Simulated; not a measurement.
## How SrBi2O6 absorbs and reflects light

Wanted: where SrBi2O6 starts to absorb, how strongly, and its refractive index.

Method: DFT, PBE, plane-wave PAW, default files, scalar-relativistic, independent-particle optical response without local fields.

### 1. Set-up

The structure is trigonal, space group P-31m (No. 162). The conventional cell has a = 5.541 Å, b = 5.541 Å, c = 5.340 Å, α = 90.00°, β = 90.00°, γ = 120.00°. Nearest to Bi lie 6 O at 2.12 Å. Nearest to Sr lie 6 O at 2.54 Å. O has 2 Bi at 2.12 Å and 1 Sr at 2.54 Å nearest. Farther neighbours and most contacts between anions are not listed.

### 2. Ground state and bands

First the ground state: is it a metal or has it a gap?

This step: DFT, PBE, plane-wave PAW, default files, scalar-relativistic, ground state.

File input.yaml:

```yaml
crystal:
  lattice:
    - [5.5406, 0.0, 0.0]
    - [-2.7703, 4.7983003522, 0.0]
    - [0.0, 0.0, 5.34]
  atoms:
    - { symbol: Bi, position: [0.6666666667, 0.3333333333, 0.5] }
    - { symbol: Bi, position: [0.3333333333, 0.6666666667, 0.5] }
    - { symbol: Sr, position: [0.0, 0.0, 0.0] }
    - { symbol: O, position: [0.6278, 0.6278, 0.7236] }
    - { symbol: O, position: [0.3722, 0.0, 0.7236] }
    - { symbol: O, position: [0.0, 0.3722, 0.7236] }
    - { symbol: O, position: [0.3722, 0.3722, 0.2764] }
    - { symbol: O, position: [0.0, 0.6278, 0.2764] }
    - { symbol: O, position: [0.6278, 0.0, 0.2764] }
kpoints:
  mp_grid: { grid: [5, 5, 4] }
  band_path:
    path:
      - [[0.0, 0.0, 0.0], [0.5, 0.0, 0.0], [0.33333333, 0.33333333, 0.0], [0.0, 0.0, 0.0], [0.0, 0.0, 0.5], [0.5, 0.0, 0.5], [0.33333333, 0.33333333, 0.5], [0.0, 0.0, 0.5]]
      - [[0.5, 0.0, 0.5], [0.5, 0.0, 0.0]]
      - [[0.33333333, 0.33333333, 0.0], [0.33333333, 0.33333333, 0.5]]
    npoints: 6
scf:
  occupations: { method: fermi_dirac, width: 0.05 }
  n_extra_bands: 13
hamiltonian:
  xc: pbe
  pseudopotentials: { kind: paw }
output:
  forces: true
  stress: true
  populations: true
  write_bands: true
```

Command:

```sh
$ dft run input.yaml --threads 4 --pin off --max-ram 8192MiB --backend cpu --events-out ev --progress --plain --runs-dir out
```

Numbers of over 12 decimals in the logs are rounded to 6 here.

The log of the run:

```text
scf.n_extra_bands = 13 over 38 filled bands (N_el = 76.0): the run solves 51 bands
Engine: dft, x86_64-unknown-linux-gnu
Pseudopotentials: kind: paw
Pseudopotential: Bi, paw, valence charge 15, recommended cutoff 420 eV (normal), Bi.paw
Pseudopotential: Sr, paw, valence charge 10, recommended cutoff 420 eV (normal), Sr.paw
Pseudopotential: O, paw, valence charge 6, recommended cutoff 420 eV (normal), O.paw
Functional definition: PBE
  parameter kappa = 0.804
  parameter beta = 0.066725
  exchange = pbe_x(kappa = kappa, mu = beta*pi^2/3)
  correlation = pbe_c(beta = beta)
Crystal: 9 atoms, lattice volume = 141.966 Å³
Basis set: ecut = 420 eV, 2777 PW (Γ), exchange–correlation on 80×80×72 points (8 copies of the dense FFT grid, shifted against one another)
Bands: 51, of which v1, the nominal top of the filled ones, is band 38 counted from 1 (37 counted from 0)
Symmetry: 12 space group operations
Space group: P-31m (ITA 162), of the structure as read, at distance tolerance 5.2e-5 Å
k-points: 17 of 100
Non-local potential: Bi, projectors of the file, l = 0: 2, l = 1: 2, l = 2: 2, l = 3: 2
Non-local potential: Sr, projectors of the file, l = 0: 3, l = 1: 2, l = 2: 2
Non-local potential: O, projectors of the file, l = 0: 2, l = 1: 2, l = 2: 1
PAW form: soft (Blöchl's): semilocal exchange-correlation on the pseudo side does not see the compensation charge
PAW one-centre angular grid: Bi, 590 points (default); XC on 64 Gauss nodes
PAW one-centre angular grid: Sr, 110 points (default); XC on 64 Gauss nodes
PAW one-centre angular grid: O, 110 points (default); XC on 64 Gauss nodes
Initial density: superposition of atomic densities (neutral atoms: chi_scale 0, normalization atom), corrected by the library's trained network
Initial wavefunctions: pseudopotential atomic-orbital guess
Functional: x = pbe(κ = 0.804, μ = 0.219515), c = pbe(β = 0.066725)
SCF iter   1: F=—  HF=-31739.220609 eV  |F-HF|=—  |Δ(HF+E_count)|=         —  Δρ=2.09e-3  dr2=2.83e-3  ethr=1.77e-3  ⟨swp⟩=7.2  Hψ=4321  notcnv=0  defer=25
preconditioner: auto → Resta (q_TF=auto, 2.458 Å⁻¹)  ε∞=3.1  [insulator: Δε(μ)=1.464 eV  Ē_g=18.631 eV  σ=0.050 eV  W_gap=1.00  n_scr=28 (ndim 8)  ℏωp=26.8 eV  f_vac=0.104  D(μ)=0.00/eV (n_scr^D=0)  ε∞_Penn≈3.1]
SCF iter   2: F=—  HF=-31739.226440 eV  |F-HF|=—  |Δ(HF+E_count)|=   5.83e-3  Δρ=1.00e-3  dr2=5.03e-4  ethr=3.72e-6  ⟨swp⟩=2.9  Hψ=1758  notcnv=0  defer=43
SCF iter   3: F=—  HF=-31739.226947 eV  |F-HF|=—  |Δ(HF+E_count)|=   5.07e-4  Δρ=5.07e-4  dr2=1.21e-4  ethr=6.62e-7  ⟨swp⟩=2.0  Hψ=1039  notcnv=0  defer=43
SCF iter   4: F=—  HF=-31739.227207 eV  |F-HF|=—  |Δ(HF+E_count)|=   2.59e-4  Δρ=8.97e-5  dr2=1.26e-5  ethr=1.60e-7  ⟨swp⟩=2.0  Hψ=1230  notcnv=0  defer=43
SCF iter   5: F=—  HF=-31739.227172 eV  |F-HF|=—  |Δ(HF+E_count)|=   3.48e-5  Δρ=3.38e-5  dr2=1.58e-6  ethr=1.66e-8  ⟨swp⟩=2.0  Hψ=1056  notcnv=0  defer=43
SCF iter   6: F=-31739.227173 eV  HF=-31739.227173 eV  |F-HF|=1.09e-7  |Δ(HF+E_count)|=   1.47e-6  Δρ=6.88e-6  dr2=9.86e-8  ethr=1.32e-10  ⟨swp⟩=11.4  Hψ=4821  notcnv=0
SCF 1 converged in 6 iterations: F = -31739.227173 eV  dr2 = 9.86e-8
  greatest PAW one-centre occupation: 0.995 electrons in one spin orbital (limit 2), on the Bi atom at site 1 (counted from 0), in its partial waves of l = 2
NSCF: frozen V_eff on 57 k-points
SCF converged after 6 iterations
Free energy (F): -31739.227173 eV
Harris-Foulkes:  -31739.227173 eV  (|F-HF|=1.09e-7)
Internal energy: -31739.227173 eV  (E = F + TS)
E sigma→0 (E₀):  -31739.227173 eV
Entropy (-TS):   -0.000000 eV (-0.000 meV/atom)
Fermi energy:    7.158643 eV
--- Per-component energies (eV) ---
  E_band       = -368.255912
  E_kinetic    = 1899.195303
  E_local      = -6502.328985  (includes V_loc(G=0)·N_el)
  E_nonlocal   = 1633.183340
  E_hartree    = 2228.694780
  E_xc         = -910.780001
  E_vxc        = -1006.582217  (∫ρ·V_xc dr)
  E_paw        = -24985.649366  (= ΣΔE_a)
  E_vpaw       = -849.113954  (= ΣTr[D̂ρ^β])
  E_aug_tail   = 0.012958  (compensation charges beyond the density's cutoff)
  E_ewald      = -5101.555202
  E_smearing   = -0.000000  (= −TS)
  E_closure    = -0.000000  (closes the sum)
  Σ components = -31739.227173   (vs F -31739.227173, Δ=0.00e0)
--- Forces (eV/Å), atoms counted from 1 ---
  atom   1  Bi    -0.00000000    -0.00000000    -0.00000000
  atom   2  Bi    -0.00000000     0.00000000     0.00000000
  atom   3  Sr    -0.00000000     0.00000000     0.00000000
  atom   4  O      0.05555091     0.09621700     0.05578014
  atom   5  O     -0.11110182    -0.00000000     0.05578014
  atom   6  O      0.05555091    -0.09621700     0.05578014
  atom   7  O     -0.05555091    -0.09621700    -0.05578014
  atom   8  O     -0.05555091     0.09621700    -0.05578014
  atom   9  O      0.11110182     0.00000000    -0.05578014
  max |Σ_I F_I| component: 1.39e-17 eV/Å
--- Stress (GPa, compression-positive) ---
        5.792659      -0.000000      -0.000000
       -0.000000       5.792659       0.000000
       -0.000000       0.000000       3.513867
  P = ⅓ Tr σ = 5.0331 GPa (50.331 kbar)
--- Band table (eV; the first three rows and the last of 17) ---
  k-point 0: bands = [... 34 lower, 5.9982, 6.0411, 6.1172, 6.1172, 7.8077, 9.7904, 12.9853, 14.0888, ... 9 higher]
  k-point 1: bands = [... 34 lower, 6.0419, 6.0419, 6.1489, 6.1489, 8.3045, 9.9418, 12.6397, 14.2494, ... 9 higher]
  k-point 2: bands = [... 34 lower, 5.9467, 5.9467, 6.2390, 6.2390, 8.7188, 10.0916, 12.3488, 14.4709, ... 9 higher]
  k-point 16: bands = [... 34 lower, 5.8493, 5.9112, 6.0813, 6.3469, 9.2049, 9.4152, 13.6266, 13.6479, ... 9 higher]
--- Löwdin populations: 9 sites ---
  site symbol       q [e]
     0     Bi     13.0484
     1     Bi     13.0484
     2     Sr      8.2615
     3      O      6.8522
     4      O      6.8522
     5      O      6.8522
     6      O      6.8522
     7      O      6.8522
     8      O      6.8522
  spilling = 0.006958 (of n_electrons = 76.000000)
```

It took 3.5 s on 4 threads of Intel Xeon Platinum 8488C (Sapphire Rapids), shared host; peak memory 0.65 GiB; 13 s of CPU time.

In the SCF lines HF is the Harris–Foulkes energy and dr2 the Hartree energy of the density residual, in eV; the loop may stop once dr2 is under the threshold and the program's other checks hold. Hψ counts applications of the Hamiltonian.

Read-outs, printed or worked out from the files:

```
free energy                  : -31739.2272 eV
Fermi energy                 : 7.159 eV
gap by band count            : 1.461 eV
electrons                    : 76
symmetry operations          : 12
pressure                     : 5.033 GPa
volume                       : 142.0 Å³
gap on the path              : 1.516 eV
least direct gap on the path : 1.691 eV
```

There is a gap, 1.52 eV on the path, so no carriers' term is needed. The cell is left with a pressure of 5.0 GPa and forces up to 0.12 eV/Å, as it stands unrelaxed at this level.

Electronic bands along the path, in eV, zero at the Fermi level; v1 is the highest filled band, c1 the lowest empty one:

```
    point     v4     v3     v2     v1    c1    c2    c3    c4
        Γ  -1.16  -1.12  -1.04  -1.04  0.65  2.63  5.83  6.93
  halfway  -1.30  -1.04  -1.01  -0.88  1.38  2.56  6.18  6.41
        M  -1.21  -1.16  -0.97  -0.94  2.11  2.28  5.96  6.59
  halfway  -1.25  -1.13  -0.95  -0.94  2.13  2.28  6.06  6.55
        K  -1.26  -1.04  -1.04  -0.92  2.21  2.21  6.28  6.28
  halfway  -1.38  -1.07  -0.95  -0.88  1.53  2.53  6.28  6.46
        Γ  -1.16  -1.12  -1.04  -1.04  0.65  2.63  5.83  6.93
  halfway  -1.12  -1.12  -1.01  -1.01  1.15  2.78  5.48  7.09
        A  -1.21  -1.21  -0.92  -0.92  1.56  2.93  5.19  7.31
  halfway  -1.31  -1.20  -1.00  -0.95  1.71  2.76  5.85  6.86
        L  -1.27  -1.07  -1.05  -0.98  1.93  2.46  6.36  6.71
  halfway  -1.30  -1.06  -1.02  -0.97  2.01  2.39  6.30  6.32
        H  -1.35  -1.03  -1.03  -0.96  2.20  2.20  6.18  6.18
  halfway  -1.33  -1.17  -1.00  -0.94  1.76  2.70  5.94  6.83
        A  -1.21  -1.21  -0.92  -0.92  1.56  2.93  5.19  7.31
jump to L  -1.27  -1.07  -1.05  -0.98  1.93  2.46  6.36  6.71
  halfway  -1.30  -1.18  -1.02  -0.87  2.02  2.37  6.26  6.55
        M  -1.21  -1.16  -0.97  -0.94  2.11  2.28  5.96  6.59
jump to K  -1.26  -1.04  -1.04  -0.92  2.21  2.21  6.28  6.28
  halfway  -1.20  -1.07  -0.94  -0.94  2.27  2.27  6.02  6.02
        H  -1.35  -1.03  -1.03  -0.96  2.20  2.20  6.18  6.18
```

(Part 1 of 3 ends here.)

[Logs are printed without paths, hosts, clocks, repeated set-up lines and the standing remarks that a program may print on its own settings, such as how far it seeks lower states.]

[Hosts, paths, dates, database ids (printed as entryN), source tags and the programs' standing remarks are cut or masked in the printed files.]
